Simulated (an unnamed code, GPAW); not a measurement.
# SiS2 (model structure) sheet: optical absorption, part 2 of 2

A sheet has no bulk dielectric constant, so the results for SiS2 (model structure) are given per area. The structure is a model built here, which may or may not match a known phase. The cell is first relaxed with the unnamed code.

GPAW 26.7.0; DFT, LDA, plane-wave PAW (GPAW data sets), scalar-relativistic, RPA, optical limit.

So far: Set-up; Relaxation.

## (3) Ground state

First the ground state: is it a metal or has it a gap?

This step: DFT, LDA, plane-wave PAW (GPAW data sets), scalar-relativistic, ground state (GPAW 26.7.0).

The cell differs from the one that the last finished run ended in (c 29.282 → 18.810 Å).

gs.py reads:

```python
from ase import Atoms
from ase.dft.bandgap import bandgap
from gpaw import GPAW, PW, FermiDirac

atoms = Atoms(['S', 'S', 'Si'],
              cell=[[3.321025982000, 0.000000000000, 0.000000000000],
                    [0.000000000000, 3.321025982000, 0.000000000000],
                    [0.000000000000, 0.000000000000, 18.809971540000]],
              scaled_positions=[[1.000000000000, 0.000000000000, 0.571577754700],
                                [0.500000000000, 0.500000000000, 0.428422245300],
                                [1.000000000000, 0.500000000000, 0.500000000000]],
              pbc=[True, True, False])
atoms.calc = GPAW(mode=PW(450), xc='LDA', kpts={'size': (7, 7, 1), 'gamma': True},
                  occupations=FermiDirac(0.05), maxiter=150, txt='gs.txt')
print('energy (eV)', atoms.get_potential_energy())
print('Fermi level (eV)', atoms.calc.get_fermi_level())
print('valence electrons', atoms.calc.get_number_of_electrons())
print('gap (eV)', bandgap(atoms.calc, output=None)[0])
print('direct gap (eV)', bandgap(atoms.calc, direct=True, output=None)[0])
atoms.calc.write('gs.gpw')
```

On the command line:

```console
$ OMP_NUM_THREADS=1 python gs.py
```

Numbers of over 12 decimals in the logs are rounded to 6 here.

The log of the run:

```text
__  _  _
 | _ |_)|_||  |
 |__||  | ||/\| - 26.7.0

Versions:
  Python: 3.12.14
  ASE:    3.29.0
  Numpy:  2.5.5
  Scipy:  1.18.1
  Libxc:  7.0.0

Input parameters:
  mode=PW(ecut=450.000000),
  kpts=MonkhorstPack(size=(7, 7, 1), gamma=True),
  maxiter=150,
  occupations=Occupations(name='fermi-dirac', width=0.05, fixmagmom=False),
  xc=XC(name='LDA')

Diagonalizing LCAO Hamiltonian
Converting LCAO to pw mode
   .-------.
  /|       |
 * |       |
 | |       |
 | |       |
 | |       |
 | |       |
 | |       |
 | |       |
 | |       |
 | |       |
 | |       |
 SSi       |
 | |       |
 | |  S    |
 | |       |
 | |       |
 | |       |
 | |       |
 | |       |
 | |       |
 | |       |
 | |       |
 | .-------.
 |/       /
 *-------*

Atoms  # Å, Bohr magnetons
|   | symbol |        x |        y |         z |    initial magnetic moments |
| 0 |      S | 3.321026 | 0.000000 | 10.751361 | ( 0.0000,  0.0000,  0.0000) |
| 1 |      S | 1.660513 | 1.660513 |  8.058610 | ( 0.0000,  0.0000,  0.0000) |
| 2 |     Si | 3.321026 | 1.660513 |  9.404986 | ( 0.0000,  0.0000,  0.0000) |

Unit cell  # Å
| periodic |        x |        y |         z |   lengths |    angles |
|      yes | 3.321026 | 0.000000 |  0.000000 |  3.321026 | 90.000000 |
|      yes | 0.000000 | 3.321026 |  0.000000 |  3.321026 | 90.000000 |
|       no | 0.000000 | 0.000000 | 18.809972 | 18.809972 | 90.000000 |

Number of symmetries: 4
Symmetry operations  # r_c * U_cc + t_c -> r_c
|   | kind |            matrix            |
| 0 |  E   |  1, 0, 0,  0, 1, 0,  0, 0, 1 |
| 1 |  σ   |  1, 0, 0,  0,-1, 0,  0, 0, 1 |
| 2 |  σ   | -1, 0, 0,  0, 1, 0,  0, 0, 1 |
| 3 |  C2  | -1, 0, 0,  0,-1, 0,  0, 0, 1 |

BZ-sampling:
  Number of BZ points: 49
  Number of IBZ points: 16

  Monkhorst-Pack size: [7, 7, 1]
  Monkhorst-Pack shift: [0, 0, 0]

K-points  # in reciprocal-cell coordinates
|     |                                coordinates |     weight |
|   0 | (  0.00000000,   0.00000000,   0.00000000) | 0.02040816 |
|   1 | (  0.00000000,   0.14285714,   0.00000000) | 0.04081633 |
|   2 | (  0.00000000,   0.28571429,   0.00000000) | 0.04081633 |
|   3 | (  0.00000000,   0.42857143,   0.00000000) | 0.04081633 |
|   4 | (  0.14285714,   0.00000000,   0.00000000) | 0.04081633 |
|   5 | (  0.14285714,   0.14285714,   0.00000000) | 0.08163265 |
|   6 | (  0.14285714,   0.28571429,   0.00000000) | 0.08163265 |
|   7 | (  0.14285714,   0.42857143,   0.00000000) | 0.08163265 |
|   8 | (  0.28571429,   0.00000000,   0.00000000) | 0.04081633 |
|   9 | (  0.28571429,   0.14285714,   0.00000000) | 0.08163265 |
| ... |                                            |            |
|  15 | (  0.42857143,   0.42857143,   0.00000000) | 0.08163265 |

Plane wave coefficients: 4516
Cutoff: 450.000000 eV

Spin-components: 1 (collinear spins)
Bands:           12
Projectors:      15
Spin-degeneracy: 2
Datatype:        complex128

Parallelization:
  kpt:    1
  domain: 1
  band:   1

Density:
  Valence electrons: 16.0
  Components: 1
  Grid points: [18 18 96]
  Charge: 0.0  # |e|

Potential:
  Grid points: [18 18 96]

species:
  S:
    name:    Sulfur
    id:
    Z:       16.0
    valence: 6
    core:    10
    charge:  0.0  # [|e|]
    compensation charges:
      type: gauss
      rc: 0.24  # [Å]
      lmax: 2
    cutoffs:
      filter: 1.77  # [Å]
      core: 1.66  # [Å]
    projectors
    | kind |    occ | energy [eV] | rcut [Å] |
    |   3s |  2.000 |     -17.278 |    0.974 |
    |   3p |  4.000 |      -7.106 |    0.979 |
    |    s |        |       9.933 |    0.974 |
    |    p |        |      20.105 |    0.979 |
    |    d |        |       0.000 |    0.900 |

    Using partial waves for S as LCAO basis

  Si:
    name:    Silicon
    id:
    Z:       14.0
    valence: 4
    core:    10
    charge:  0.0  # [|e|]
    compensation charges:
      type: gauss
      rc: 0.33  # [Å]
      lmax: 2
    cutoffs:
      filter: 1.86  # [Å]
      core: 2.06  # [Å]
    projectors
    | kind |    occ | energy [eV] | rcut [Å] |
    |   3s |  2.000 |     -10.878 |    1.058 |
    |   3p |  2.000 |      -4.162 |    1.058 |
    |    s |        |      16.334 |    1.058 |
    |    p |        |      23.049 |    1.058 |
    |    d |        |       0.000 |    1.058 |

    Using partial waves for Si as LCAO basis

Reference energy: -29507.881070  # eV

eigensolver:
  PPCG
  Converge bands: occupied
  niter=2

density mixing:
  MSR1-Mixer
  Pratt-step length: 0.05
  Maximum mixing coefficient: 0.75
  Old densities: 10
  SVD Regularization: 0.005
  Good broyden scale: 1.0
  Trust region scale: 1.0
  Backstep threshold: 4.0
  History deletion threshold: 6.0
  Fourier metric: weight=20.0, sigma=0.015

occupation numbers:
  Fermi-Dirac:
    width: 0.0500  # eV

poisson solver:
  ecut: 3600.000000  # eV

xc functional:
  name: None

convergence criteria:
- Maximum [total energy] change in last 3 cyles: 0.0005 eV / valence electron
- Maximum integral of absolute [dens]ity change: 0.0001 electrons / valence electron
- Maximum integral of absolute [eigenst]ate change: 4e-08 eV^2 / valence electron
maximum number of iterations: 150

SCF iterations
|iter     |      energy | eigst |  dens |
|iter:   1||  -17.277140 | +0.15 |       |
|iter:   2||  -17.250586 | -1.40 | -0.94 |
|iter:   3||  -17.086978 | -1.08 | -0.97 |
|iter:   4||  -16.956560 | -1.30 | -1.31 |
|iter:   5||  -16.917567 | -2.26 | -1.58 |
|iter:   6||  -16.917123 | -3.57 | -2.00 |
|iter:   7||  -16.917085c| -4.60 | -2.78 |
|iter:   8||  -16.917081c| -5.66 | -3.48 |
|iter:   9||  -16.917081c| -6.47 | -4.11c|
|iter:  10||  -16.917081c| -7.29 | -4.73c|
|iter:  11||  -16.917081c| -7.72c| -5.17c|

Converged in 11 steps
Energy contributions relative to reference atoms: (reference = -29507.881070)

Energy contributions:
  Kinetic:          20.174151
  Coulomb:         -18.567100
  Zero:              0.033569
  External:          0.000000
  Xc:              -18.557700
  Entropy:          -0.000000
  Spinorbit:         0.000000
  ----------------------------
  Free energy:     -16.917081
  Extrapolated:    -16.917081

dipole moment: (-17.824790, -10.631055, -0.000010)  # |e|*Ang

Fermi level: -1.837
Eigenvalues  # (at kpt = [0.000, 0.000, 0.000])
| band index |      eig [eV] | occ [0-2] |
|          0 |       -17.920 |     2.000 |
|          1 |       -15.824 |     2.000 |
|          2 |        -8.490 |     2.000 |
|          3 |        -6.138 |     2.000 |
|          4 |        -6.138 |     2.000 |
|          5 |        -5.253 |     2.000 |
|          6 |        -3.201 |     2.000 |
|          7 |        -3.201 |     2.000 |
|          8 |        -1.094 |     0.000 |
|          9 |        -0.394 |     0.000 |
|         10 |         3.646 |     0.000 |
|         11 |         3.646 |     0.000 |

Gap: 1.556 eV
Transition (v -> c):
  (s=0, k=3, n=7, [0.00, 0.43, 0.00]) -> (s=0, k=0, n=8, [0.00, 0.00, 0.00])
Direct/indirect transitions are different
Direct gap: 2.107 eV
Transition at: (s=0, k=0, n=7, [0.00, 0.00, 0.00])
vacuum-level: 3.022  # V

--- standard output ---
energy (eV) -16.917081
Fermi level (eV) -1.836518
valence electrons 16.0
gap (eV) 1.555995
direct gap (eV) 2.107135
```

Hardware: 1 thread of Arm Neoverse V2, shared host.

Read-outs, printed or worked out from the files:

```
energy                 : -16.92 eV
Fermi energy           : -1.837 eV
gap on the k-mesh      : 1.556 eV
direct gap on the mesh : 2.107 eV
electrons              : 16
```

There is a gap, 1.56 eV on this mesh (points off the mesh can give less), so no carriers' term is needed.

## (4) Bands for the response

At the fixed density, many empty bands are solved on the mesh of the response, since the spectrum sums over them.

This step: DFT, LDA, plane-wave PAW (GPAW data sets), scalar-relativistic, bands at fixed density (GPAW 26.7.0).

nscf.py reads:

```python
from ase.dft.bandgap import bandgap
from gpaw import GPAW, FermiDirac

calc = GPAW('gs.gpw').fixed_density(kpts={'size': (20, 20, 1), 'gamma': True}, nbands=50, convergence={'bands': 44},
                                    occupations=FermiDirac(0.001), txt='nscf.txt')
print('gap (eV)', bandgap(calc, output=None)[0])
print('direct gap (eV)', bandgap(calc, direct=True, output=None)[0])
print('top band over the Fermi level (eV)', min(calc.get_eigenvalues(kpt=k)[43] for k in range(len(calc.get_ibz_k_points()))) - calc.get_fermi_level())
calc.write('full.gpw', mode='all')
```

On the command line:

```console
$ OMP_NUM_THREADS=1 python nscf.py
```

The log of the run:

```text
Diagonalizing LCAO Hamiltonian
Converting LCAO to pw mode
convergence criteria:
- Maximum integral of absolute [eigenst]ate change: 4e-08 eV^2 / valence electron
maximum number of iterations: 150

SCF iterations
|iter     |      energy | eigst |  dens |
|iter:   1||             | +3.64 |       |
|iter:   2||             | +2.27 |       |
|iter:   3||             | +1.24 |       |
|iter:   4||             | +0.22 |       |
|iter:   5||             | -0.71 |       |
|iter:   6||             | -1.51 |       |
|iter:   7||             | -2.27 |       |
|iter:   8||             | -2.95 |       |
|iter:   9||             | -3.65 |       |
|iter:  10||             | -4.28 |       |
|iter:  11||             | -4.93 |       |
|iter:  12||             | -5.50 |       |
|iter:  13||             | -6.09 |       |
|iter:  14||             | -6.57 |       |
|iter:  15||             | -7.05 |       |
|iter:  16||             | -7.42c|       |
SCF steps: 16
  __  _  _
 | _ |_)|_||  |
 |__||  | ||/\| - 26.7.0

Versions:
  Python: 3.12.14
  ASE:    3.29.0
  Numpy:  2.5.5
  Scipy:  1.18.1
  Libxc:  7.0.0

Input parameters:
  mode=PW(ecut=450.000000),
  convergence={'bands': 44},
  gpts=array([18, 18, 96]),
  kpts=MonkhorstPack(size=(20, 20, 1), gamma=True),
  maxiter=150,
  nbands=50,
  occupations=Occupations(name='fermi-dirac', width=0.001, fixmagmom=False),
  parallel={},
  xc=XC(name='LDA')

--- standard output ---
gap (eV) 1.521483
direct gap (eV) 2.107135
top band over the Fermi level (eV) 16.627279
```

Read-outs, printed or worked out from the files:

- gap on the k-mesh: 1.521 eV

## (5) Dielectric function, RPA

Local fields let the induced charge screen the field inside the cell, which as a rule lowers ε, most along directions where the density is uneven.

This step: DFT, LDA, plane-wave PAW (GPAW data sets), scalar-relativistic, RPA, optical limit (GPAW 26.7.0).

df.py reads:

```python
from gpaw.response.df import DielectricFunction

df = DielectricFunction('full.gpw', frequencies={'type': 'nonlinear', 'domega0': 0.03, 'omega2': 8},
                        ecut=30,
                        eta=0.05,
                        nbands=44,
                        truncation='2D',
                        txt='df.txt')
for direction in ['x', 'z']:
    df.get_polarizability(xc='RPA', direction=direction, filename=f'df_{direction}.csv')
```

On the command line:

```console
$ OMP_NUM_THREADS=1 python df.py
```

The log of the run:

```text
Using integrator: PointIntegrator
NonLinearFrequencyDescriptor(from 0.000 to 35.755 eV, 419 points)
Nonperiodic BCs:  [False False  True]
Using integrator: PointIntegrator
NonLinearFrequencyDescriptor(from 0.000 to 35.755 eV, 419 points)
Nonperiodic BCs:  [False False  True]

Calculating chi0 body with:
    Ground state adapter containing:
    Number of spins: 1
    Number of kpoints: 400
    Number of irreducible kpoints: 121
    Number of completely occupied states: 8
    Number of partially occupied states: 8

    Linear response parametrization:
    q_c: [0.0, 0.0, 0.0]
    Number of frequency points: 419
    Planewave cutoff: 30.0
    Number of bands: 44
    Number of planewaves: 89
    Broadening (eta): 0.05

Integrating chi0 body.

Symmetries of q_c:
    Direct symmetries (Uq -> q): 4
    Indirect symmetries (TUq -> q): 4
In total 8 allowed symmetries.

121 groups of equivalent kpoints. 69.75% reduction.

Integral kind: spectral function

Calculating chi0 optical extensions with:
    Ground state adapter containing:
    Number of spins: 1
    Number of kpoints: 400
    Number of irreducible kpoints: 121
    Number of completely occupied states: 8
    Number of partially occupied states: 8

    Linear response parametrization:
    Number of frequency points: 419
    Planewave cutoff: 30.0
    Number of bands: 44
    Number of planewaves: 89
    Broadening (eta): 0.05
Integrating chi0 head and wings.

Symmetries of q_c:
    Direct symmetries (Uq -> q): 4
    Indirect symmetries (TUq -> q): 4
In total 8 allowed symmetries.

121 groups of equivalent kpoints. 69.75% reduction.

Integral kind: spectral function wings
```

This step gave:

```
static polarisability along x : 1.921 Å
```

Some rows of df_x.csv (energy; Re and Im without local fields; Re and Im with them):

```text
0.000000, 2.322248, -0.000000, 1.920606, 0.000000
0.460735, 2.335237, 0.002843, 1.930756, 0.002221
0.943989, 2.378218, 0.006142, 1.964354, 0.004803
1.451455, 2.461656, 0.010562, 2.029695, 0.008287
1.984998, 2.614618, 0.021075, 2.150382, 0.016680
2.546682, 2.784333, 0.101370, 2.280790, 0.093324
3.138794, 3.096387, 0.122319, 2.490445, 0.134916
3.763875, 3.860160, 0.132715, 3.016159, 0.106535
4.424758, 5.128030, 0.573527, 3.849885, 0.391775
5.124608, 6.487821, 4.700700, 5.764647, 2.668090
5.866977, -3.135515, 9.921129, -0.833356, 10.261457
6.655862, 0.235390, 2.735933, -0.256706, 2.491253
7.495775, 1.617998, 2.770327, 0.741288, 1.693699
8.391833, -1.013270, 2.565290, -0.659624, 1.876845
9.349861, -1.425012, 2.584227, -0.832270, 2.018082
10.376517, -1.539485, 1.495771, -0.969645, 1.456110
11.479449, -1.432249, 0.955420, -1.029364, 1.070198
12.667487, -1.273241, 0.533881, -0.929234, 0.710694
13.950874, -0.903671, 0.352576, -0.765328, 0.481727
15.341572, -0.737893, 0.227744, -0.654690, 0.325071
```

The absorbance of the free sheet, E ∥ x has structure finer than the step of the table below, so its rows give means over 0.5 eV, whole bins alone (the curve runs from 0 to 16.5 eV). Peaks (eV: height): 5.47: 21.7, 5.87: 27.0, 6.87: 13.0, 8.15: 13.1, 8.83: 13.4.

Sum at mesh points, not converged in k; values under the direct gap are tails of Lorentzian lines. Table of absorbance of the free sheet, E ∥ x by photon energy; means over each step:

```
photon energy (eV)  absorbance of the free sheet, E ∥ x (%)
               0.5                                   8.4e-4
               1.0                                  0.00337
               1.5                                  0.00855
               2.0                                   0.0304
               2.5                                    0.127
               3.0                                    0.250
               3.5                                    0.260
               4.0                                    0.864
               4.5                                     1.58
               5.0                                     6.20
               5.5                                     18.1
               6.0                                     17.9
               6.5                                     9.90
               7.0                                     9.69
               7.5                                     8.65
               8.0                                     11.7
               8.5                                    10.00
               9.0                                     12.0
               9.5                                     10.9
              10.0                                     8.61
              10.5                                     7.87
              11.0                                     7.18
              11.5                                     7.33
              12.0                                     6.40
              12.5                                     5.91
              13.0                                     4.90
              13.5                                     4.69
              14.0                                     4.11
              14.5                                     3.04
              15.0                                     3.42
              15.5                                     2.82
              16.0                                     2.52
```

The Im polarisability per area has structure finer than the step of the table below, so its rows give means over 0.5 eV, whole bins alone (the curve runs from 0 to 16.5 eV). Peaks (eV: height): E ∥ x 5.47: 8.15, 5.87: 10.3, 8.15: 2.93; E ∥ z 11.79: 0.163, 14.04: 0.275, 15.63: 0.365.

Sum at mesh points, not converged in k; values under the direct gap are tails of Lorentzian lines. Table of Im polarisability per area by photon energy; means over each step:

```
photon energy (eV)  E ∥ x (Å)  E ∥ z (Å)
               0.5    0.00243     6.0e-5
               1.0    0.00517     1.2e-4
               1.5    0.00882     1.9e-4
               2.0     0.0231     2.6e-4
               2.5     0.0792     3.8e-4
               3.0      0.132     6.5e-4
               3.5      0.117    0.00113
               4.0      0.338    0.00208
               4.5      0.556    0.00327
               5.0       2.09    0.00634
               5.5       6.49    0.00829
               6.0       6.04     0.0161
               6.5       2.66     0.0279
               7.0       2.44     0.0224
               7.5       1.99     0.0479
               8.0       2.61     0.0658
               8.5       2.06     0.0570
               9.0       2.39     0.0588
               9.5       2.04     0.0660
              10.0       1.49     0.0895
              10.5       1.28     0.0910
              11.0       1.11      0.125
              11.5       1.08      0.121
              12.0      0.897      0.152
              12.5      0.793      0.142
              13.0      0.624      0.136
              13.5      0.573      0.176
              14.0      0.482      0.248
              14.5      0.340      0.242
              15.0      0.371      0.247
              15.5      0.294      0.321
              16.0      0.254      0.328
```

## (6) Outcome

* static polarisability along x: 1.92 Å

In words: At this level (LDA, RPA) the SiS2 sheet has a static in-plane polarisability of 1.92 Å and absorbs 0.1 % of green light at normal incidence. On the mesh the gap is 1.52 eV and the least direct gap 2.11 eV, so on this mesh the band edges lie at different points. Excitons and phonon-assisted transitions are missing; LDA gaps are as a rule too small, which pulls the onset down and the polarisability up. The curves end at 17 eV, about where the summed bands run out. GPAW gives the polarisability directly, with the Coulomb interaction cut off across the sheet. The sum runs over mesh points 0.09 Å⁻¹ apart with no interpolation, so peaks are partly noise of the mesh and static values carry its error.

[Machine, clock and banner lines and Python warnings are left out of the logs.]

[Logs are printed without paths, hosts, clocks, repeated set-up lines and the standing remarks that a program may print on its own settings, such as how far it seeks lower states.]

[Hosts, paths, dates, database ids (printed as entryN), source tags and the programs' standing remarks are cut or masked in the printed files.]
